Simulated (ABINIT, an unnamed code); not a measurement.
## Converging GW for MgTe (F-43m) in ABINIT

Wanted: a converged G0W0 gap of MgTe (F-43m), or an estimate of the limit.

Main program and level: ABINIT 10.8.3; LDA and many-body steps on it, plane waves.

**1. The starting structure**

It takes space group F-43m (No. 216, cubic). The conventional cell has a = 6.464 Å, b = 6.464 Å, c = 6.464 Å, α = 90.00°, β = 90.00°, γ = 90.00°. Nearest to Mg lie 4 Te at 2.80 Å. Nearest to Te lie 4 Mg at 2.80 Å. Farther neighbours and most contacts between anions are not listed.

As a file:

```cif
data_structure
_symmetry_space_group_name_H-M 'F-43m'
_symmetry_Int_Tables_number 216
_cell_length_a 6.4640
_cell_length_b 6.4640
_cell_length_c 6.4640
_cell_angle_alpha 90.000
_cell_angle_beta 90.000
_cell_angle_gamma 90.000
_cell_volume 270.09
loop_
_atom_site_label
_atom_site_type_symbol
_atom_site_symmetry_multiplicity
_atom_site_Wyckoff_symbol
_atom_site_fract_x
_atom_site_fract_y
_atom_site_fract_z
_atom_site_occupancy
Mg1 Mg 4 a 0.00000 0.00000 0.00000 1
Te1 Te 4 c 0.25000 0.25000 0.25000 1
```

The cell and positions are those that the Materials Project relaxed with its own functionals (PBE, PBE+U or r2SCAN), kept fixed. Spin-orbit coupling is left out unless a step names it.

**2. Empty states on the mesh, 4×4×4 mesh, 134 bands**

This step: ABINIT 10.8.3; DFT, LDA, plane waves, norm-conserving pseudopotentials.

The sums over transitions need many empty states on a uniform mesh; this step solves for them.

Input file run.abi:

```
acell 3*1.0 Angstrom
rprim 
  0.000000000000 3.231998823900 3.231998823900
  3.231998823900 0.000000000000 3.231998823900
  3.231998823900 3.231998823900 0.000000000000
ntypat 2
znucl 12 52
natom 2
typat 1 2
xred 
  0.000000000000 0.000000000000 0.000000000000
  0.750000000000 0.750000000000 0.750000000000
pp_dirpath "pseudos"
pseudos "Mg.upf, Te.upf"
ecut 38
ngkpt 4 4 4
nshiftk 1
shiftk 0 0 0
kptopt 1
chksymbreak 0
iscf -2
irdden 1
istwfk *1
nband 134
nbdbuf 12
tolwfr 1e-09
nstep 60
prtvol 0
indata_prefix "in"
outdata_prefix "out"
tmpdata_prefix "tmp"
```

Started as:

```
OMP_NUM_THREADS=1 mpirun -n 4 abinit run.abi > log
```

Numbers of over 12 decimals in the logs are rounded to 6 here.

The program printed:

```text
.Version 10.8.3 of ABINIT. v10.8.2 released Aug 2026.

 Symmetries : space group F-4 3 m (#216); Bravais cF (face-center cubic)
[... echo of the input left out ...]
== DATASET  1 ==================================================================
-   mpi_nproc: 4, omp_nthreads: 1 (-1 if OMP is not activated)

--- !DatasetInfo
iteration_state: {dtset: 1, }
dimensions: {natom: 2, nkpt: 8, mband: 134, nsppol: 1, nspinor: 1, nspden: 1, mpw: 5120, }
cutoff_energies: {ecut:  38.0, pawecutdg:  -1.0, }
[...]
2.53831    2.56428    2.56428    2.56428    2.56710    2.56710    2.59867    2.59867
   2.59867    2.72553    2.79881    2.79881    2.79881    2.90212    2.90213    2.90218
   2.90262    2.90263    2.90274    2.90646    2.93622    2.93656
 prteigrs : prtvol=0 or 1, do not print more k-points.

== END DATASET(S) ==============================================================
================================================================================

 -outvars: echo values of variables after computation  --------
            nband         134
             nkpt           8
          spgroup         216
 [... the other variables as echoed above ...]

 Calculation completed.
```

The job ended after 31 s (4 MPI ranks of Arm Neoverse V2, shared host; peak memory 0.39 GiB).

Numbers from this step:

- gap: 2.177 eV
- k of the valence top: 0, 0, 0
- k of the conduction bottom: 0, 0, 0
- least direct gap: 2.177 eV
- k points computed: 8
- lowest point of the top converged band, above the valence top: 72.6985 eV

On this mesh the gap is 2.177 eV.

The density comes from a self-consistent run that is not shown.

**3. Screening, 4×4×4 mesh, 26 bands, screening to 62.6 eV**

The RPA dielectric matrix is built and inverted for each q.

This step: RPA screening on LDA, plane waves, norm-conserving pseudopotentials.

run.abi: that of step 2 with these lines changed.

```diff
@@ -20,10 +20,11 @@
 chksymbreak 0
-iscf -2
-irdden 1
 istwfk *1
-nband 134
-nbdbuf 12
-tolwfr 1e-09
-nstep 60
-prtvol 0
+occopt 1
+irdwfk 1
+optdriver 3
+nband 26
+ecuteps 2.3
+inclvkb 2
+awtr 1
+symchi 1
 indata_prefix "in"
```

The program printed:

```text
.Version 10.8.3 of ABINIT. v10.8.2 released Aug 2026.

 Symmetries : space group F-4 3 m (#216); Bravais cF (face-center cubic)
[... echo of the input left out ...]
== DATASET  1 ==================================================================
-   mpi_nproc: 4, omp_nthreads: 1 (-1 if OMP is not activated)

--- !DatasetInfo
iteration_state: {dtset: 1, }
dimensions: {natom: 2, nkpt: 8, mband: 26, nsppol: 1, nspinor: 1, nspden: 1, mpw: 5120, }
cutoff_energies: {ecut:  38.0, pawecutdg:  -1.0, }
electrons: {nelect:   2.60000000E+01, charge:   0.00000000E+00, occopt:   1.00000000E+00, tsmear:   1.00000000E-02, }

 SCREENING: Calculation of the susceptibility and dielectric matrices

 Based on a program developped by R.W. Godby, V. Olevano, G. Onida, and L. Reining.
 Incorporated in ABINIT by V. Olevano, G.-M. Rignanese, and M. Torrent.
.Using double precision arithmetic ; gwpc =  8

[... cell and pseudopotentials left out ...]
--------------------------------------------------------------------------------

 ==== K-mesh for the wavefunctions ====
 Number of points in the irreducible wedge :     8
[... list of points left out ...]
 Together with 24 symmetry operations and time-reversal symmetry
 yields    64 points in the full Brillouin Zone.

 ==== Q-mesh for the screening function ====
 Number of points in the irreducible wedge :     8
[... list of points left out ...]
 Together with 24 symmetry operations and time-reversal symmetry
 yields    64 points in the full Brillouin Zone.

 setmesh: FFT mesh size selected  =    30x   30x   30
          total number of points  =        27000

 vcoul_init : cutoff-mode = AUXILIARY_FUNCTION
 q-points for optical limit:   1
     1)      0.000010    0.000020    0.000030

- screening: taking advantage of time-reversal symmetry
- Maximum band index for partially occupied states nbvw = 13
- Remaining bands to be divided among processors   nbcw = 13
- Number of bands treated by each node ~3

 Number of electrons calculated from density =   26.0000; Expected =   26.0000
 average of density, n =  0.057060
 r_s =    1.6114
 omega_plasma =   23.0421 [eV]

 calculating chi0 at frequencies [eV] :
  1    0.000000E+00    0.000000E+00
  2    0.000000E+00    2.304211E+01

--------------------------------------------------------------------------------
  q-point number  1        q = ( 0.000000, 0.000000, 0.000000) [r.l.u.]
--------------------------------------------------------------------------------
[... chi0 elements left out ...]
 For q-point:  0.000010 0.000020 0.000030
  dielectric constant =   6.6760
  dielectric constant without local fields =   7.8014

  Average fulfillment of the sum rule on Im[epsilon] for q-point    1 :     16.37  [%]
[... wings left out ...]
  q-point number  2        q = ( 0.250000, 0.000000, 0.000000) [r.l.u.]
--------------------------------------------------------------------------------
[... chi0 elements left out ...]
  Average fulfillment of the sum rule on Im[epsilon] for q-point    2 :     31.22  [%]

 [... 6 further q-points ...]
```

Run time: 5.2 s. Hardware: 4 MPI ranks; peak memory 0.6 GiB.

Numbers from this step:

```yaml
eps_infinity_with_local_fields_on_this_mesh_along_the_program_s_q_direction: 6.676
the_same_without_local_fields: 7.801
plasma_frequency: 23.04 eV
plane_waves_in_the_screening_matrix: 65
```

Local fields lower ε∞ by 14 %.

**4. 26 bands, 62.6 eV**

The self-energy is evaluated for the states that the input lists, and the levels follow from it, in one-shot runs by the linearised quasiparticle equation.

This step: G0W0 on LDA, plane waves, norm-conserving pseudopotentials.

run.abi: that of step 3 with these lines changed.

```diff
@@ -23,8 +23,15 @@
 irdwfk 1
-optdriver 3
+optdriver 4
 nband 26
+gwcalctyp 0
+ecutsigx 38
+symsigma 1
+nkptgw 1
+kptgw 
+  0.0000000000 0.0000000000 0.0000000000
+bdgw 
+  11 17
 ecuteps 2.3
-inclvkb 2
-awtr 1
-symchi 1
+irdscr 1
+ppmodel 1
 indata_prefix "in"
```

The program printed:

```text
.Version 10.8.3 of ABINIT. v10.8.2 released Aug 2026.

 Symmetries : space group F-4 3 m (#216); Bravais cF (face-center cubic)
[... echo of the input left out ...]
== DATASET  1 ==================================================================
-   mpi_nproc: 4, omp_nthreads: 1 (-1 if OMP is not activated)

--- !DatasetInfo
iteration_state: {dtset: 1, }
dimensions: {natom: 2, nkpt: 8, mband: 26, nsppol: 1, nspinor: 1, nspden: 1, mpw: 5120, }
cutoff_energies: {ecut:  38.0, pawecutdg:  -1.0, }
electrons: {nelect:   2.60000000E+01, charge:   0.00000000E+00, occopt:   1.00000000E+00, tsmear:   1.00000000E-02, }

 SIGMA: Calculation of the GW corrections

 Based on a program developped by R.W. Godby, V. Olevano, G. Onida, and L. Reining.
 Incorporated in ABINIT by V. Olevano, G.-M. Rignanese, and M. Torrent.
.Using double precision arithmetic ; gwpc =  8

[... cell and pseudopotentials left out ...]
--------------------------------------------------------------------------------

 ==== K-mesh for the wavefunctions ====
 Number of points in the irreducible wedge :     8
[... list of points left out ...]
 Together with 24 symmetry operations and time-reversal symmetry
 yields    64 points in the full Brillouin Zone.

 ==== Q-mesh for screening function ====
 Number of points in the irreducible wedge :     8
[... list of points left out ...]
 Together with 24 symmetry operations and time-reversal symmetry
 yields    64 points in the full Brillouin Zone.

 vcoul_init : cutoff-mode = AUXILIARY_FUNCTION
 q-points for optical limit:   1
     1)      0.000010    0.000020    0.000030
 setmesh: FFT mesh size selected  =    48x   48x   48
          total number of points  =       110592

 Number of electrons calculated from density =   26.0000; Expected =   26.0000
 average of density, n =  0.057060
 r_s =    1.6114
 omega_plasma =   23.0421 [eV]

 === KS Band Gaps ===
  >>>> For spin  1
   Minimum direct gap =   2.1769 [eV], located at k-point      :   0.0000  0.0000  0.0000
   Fundamental gap    =   2.1769 [eV], Top of valence bands at :   0.0000  0.0000  0.0000
                                       Bottom of conduction at :   0.0000  0.0000  0.0000
 SIGMA fundamental parameters:
 PLASMON POLE MODEL  1
 number of plane-waves for SigmaX                 5029
 number of plane-waves for SigmaC and W             65
 number of plane-waves for wavefunctions          5029
 number of bands                                    26
 number of independent spin polarizations            1
 number of spinorial components                      1
 number of k-points in IBZ                           8
 number of q-points in IBZ                           8
 number of symmetry operations                      24
 number of k-points in BZ                           64
 number of q-points in BZ                           64
 number of frequencies for dSigma/dE                 9
 frequency step for dSigma/dE [eV]                0.25
 number of omega for Sigma on real axis              0
 max omega for Sigma on real axis  [eV]           0.00
 zcut for avoiding poles [eV]                     0.10

 EPSILON^-1 parameters (SCR file):
 dimension of the eps^-1 matrix on file             65
 dimension of the eps^-1 matrix used                65
 number of plane-waves for wavefunctions          5029
 number of bands                                    26
 number of q-points in IBZ                           8
 number of frequencies                               2
 number of real frequencies                          1
 number of imag frequencies                          1

 matrix elements of self-energy operator (all in [eV])

 Perturbative Calculation

--- !SelfEnergy_ee
iteration_state: {dtset: 1, }
kpoint     : [   0.000,    0.000,    0.000, ]
spin       : 1
KS_gap     :    2.177
QP_gap     :    3.686
Delta_QP_KS:    1.509
data: !SigmaeeData |
     Band     E0 <VxcDFT>   SigX SigC(E0)      Z dSigC/dE  Sig(E)    E-E0       E
       11   1.467 -12.024 -14.958   2.392   0.793  -0.261 -12.453  -0.429   1.038
       12   1.467 -12.024 -14.958   2.392   0.793  -0.261 -12.453  -0.429   1.038
       13   1.467 -12.024 -14.958   2.392   0.793  -0.261 -12.453  -0.429   1.038
       14   3.644  -9.878  -5.995  -2.554   0.812  -0.232  -8.798   1.080   4.724
       15   6.878  -9.214  -4.419  -2.980   0.800  -0.249  -7.762   1.452   8.330
       16   6.878  -9.214  -4.419  -2.980   0.800  -0.249  -7.762   1.452   8.330
       17   6.878  -9.214  -4.419  -2.980   0.800  -0.249  -7.762   1.452   8.330

== END DATASET(S) ==============================================================
================================================================================

 -outvars: echo values of variables after computation  --------
           etotal      0.0000000000E+00
            nband          26
             nkpt           8
          spgroup         216
 [... the other variables as echoed above ...]

 Calculation completed.
```

Run time: 2.7 s. Hardware: 4 MPI ranks; peak memory 0.2 GiB; 10 s of CPU time.

This step gave:

| Item | Value |
| --- | --- |
| G0W0 gap on the points computed | 3.686 eV |
| starting gap on the mesh | 2.177 eV |
| k of the valence top | 0, 0, 0 |
| k of the conduction bottom | 0, 0, 0 |
| Z at the valence top | 0.793 |
| Z at the conduction bottom | 0.812 |
| least direct G0W0 gap on the computed points | 3.686 eV |

The gap on the mesh goes from 2.18 eV to 3.69 eV, a correction of +1.51 eV.

**5. Screening, 4×4×4 mesh, 57 bands, screening to 114.3 eV**

This step: RPA screening on LDA, plane waves, norm-conserving pseudopotentials.

run.abi: that of step 4 with these lines changed.

```diff
@@ -23,15 +23,8 @@
 irdwfk 1
-optdriver 4
-nband 26
-gwcalctyp 0
-ecutsigx 38
-symsigma 1
-nkptgw 1
-kptgw 
-  0.0000000000 0.0000000000 0.0000000000
-bdgw 
-  11 17
-ecuteps 2.3
-irdscr 1
-ppmodel 1
+optdriver 3
+nband 57
+ecuteps 4.2
+inclvkb 2
+awtr 1
+symchi 1
 indata_prefix "in"
```

The program printed:

```text
.Version 10.8.3 of ABINIT. v10.8.2 released Aug 2026.

 Symmetries : space group F-4 3 m (#216); Bravais cF (face-center cubic)
[... echo of the input left out ...]
== DATASET  1 ==================================================================
-   mpi_nproc: 4, omp_nthreads: 1 (-1 if OMP is not activated)

--- !DatasetInfo
iteration_state: {dtset: 1, }
dimensions: {natom: 2, nkpt: 8, mband: 57, nsppol: 1, nspinor: 1, nspden: 1, mpw: 5120, }
cutoff_energies: {ecut:  38.0, pawecutdg:  -1.0, }
electrons: {nelect:   2.60000000E+01, charge:   0.00000000E+00, occopt:   1.00000000E+00, tsmear:   1.00000000E-02, }

 SCREENING: Calculation of the susceptibility and dielectric matrices

 Based on a program developped by R.W. Godby, V. Olevano, G. Onida, and L. Reining.
 Incorporated in ABINIT by V. Olevano, G.-M. Rignanese, and M. Torrent.
.Using double precision arithmetic ; gwpc =  8

[... cell and pseudopotentials left out ...]
--------------------------------------------------------------------------------

 ==== K-mesh for the wavefunctions ====
 Number of points in the irreducible wedge :     8
[... list of points left out ...]
 Together with 24 symmetry operations and time-reversal symmetry
 yields    64 points in the full Brillouin Zone.

 ==== Q-mesh for the screening function ====
 Number of points in the irreducible wedge :     8
[... list of points left out ...]
 Together with 24 symmetry operations and time-reversal symmetry
 yields    64 points in the full Brillouin Zone.

 setmesh: FFT mesh size selected  =    32x   32x   32
          total number of points  =        32768

 vcoul_init : cutoff-mode = AUXILIARY_FUNCTION
 q-points for optical limit:   1
     1)      0.000010    0.000020    0.000030

- screening: taking advantage of time-reversal symmetry
- Maximum band index for partially occupied states nbvw = 13
- Remaining bands to be divided among processors   nbcw = 44
- Number of bands treated by each node ~11

 Number of electrons calculated from density =   26.0000; Expected =   26.0000
 average of density, n =  0.057060
 r_s =    1.6114
 omega_plasma =   23.0421 [eV]

 calculating chi0 at frequencies [eV] :
  1    0.000000E+00    0.000000E+00
  2    0.000000E+00    2.304211E+01

--------------------------------------------------------------------------------
  q-point number  1        q = ( 0.000000, 0.000000, 0.000000) [r.l.u.]
--------------------------------------------------------------------------------
[... chi0 elements left out ...]
 For q-point:  0.000010 0.000020 0.000030
  dielectric constant =   6.7025
  dielectric constant without local fields =   7.8435

  Average fulfillment of the sum rule on Im[epsilon] for q-point    1 :     41.02  [%]
[... wings left out ...]
  q-point number  2        q = ( 0.250000, 0.000000, 0.000000) [r.l.u.]
--------------------------------------------------------------------------------
[... chi0 elements left out ...]
  Average fulfillment of the sum rule on Im[epsilon] for q-point    2 :     52.79  [%]

 [... 6 further q-points ...]
```

Wall time 12 s (4 MPI ranks); peak memory 0.81 GiB.

Numbers from this step:

```yaml
eps_infinity_with_local_fields_on_this_mesh_along_the_program_s_q_direction: 6.702
the_same_without_local_fields: 7.843
plasma_frequency: 23.04 eV
plane_waves_in_the_screening_matrix: 169
```

(Continued in part 2 of 2.)

[Paths, hosts, dates, memory and timing lines, banners, echoed tables and standing remarks are left out of the program output.]

[Logs are printed without paths, hosts, clocks, repeated set-up lines and the standing remarks that a program may print on its own settings, such as how far it seeks lower states.]

[Runs of the session that timed out or met a known fault of the program may be left out.]

[Hosts, paths, dates, database ids (printed as entryN), source tags and the programs' standing remarks are cut or masked in the printed files.]

[G0W0 gaps are taken among the corrected bands and points alone; a level outside them can change the order at an edge.]

[Where the unnamed code stands beside ABINIT at settings called matched, ABINIT's density can come from a denser mesh and the files from another edition; pairs whose starting gaps differed by over 0.03 eV were left out, so agreement reads better than it is.]
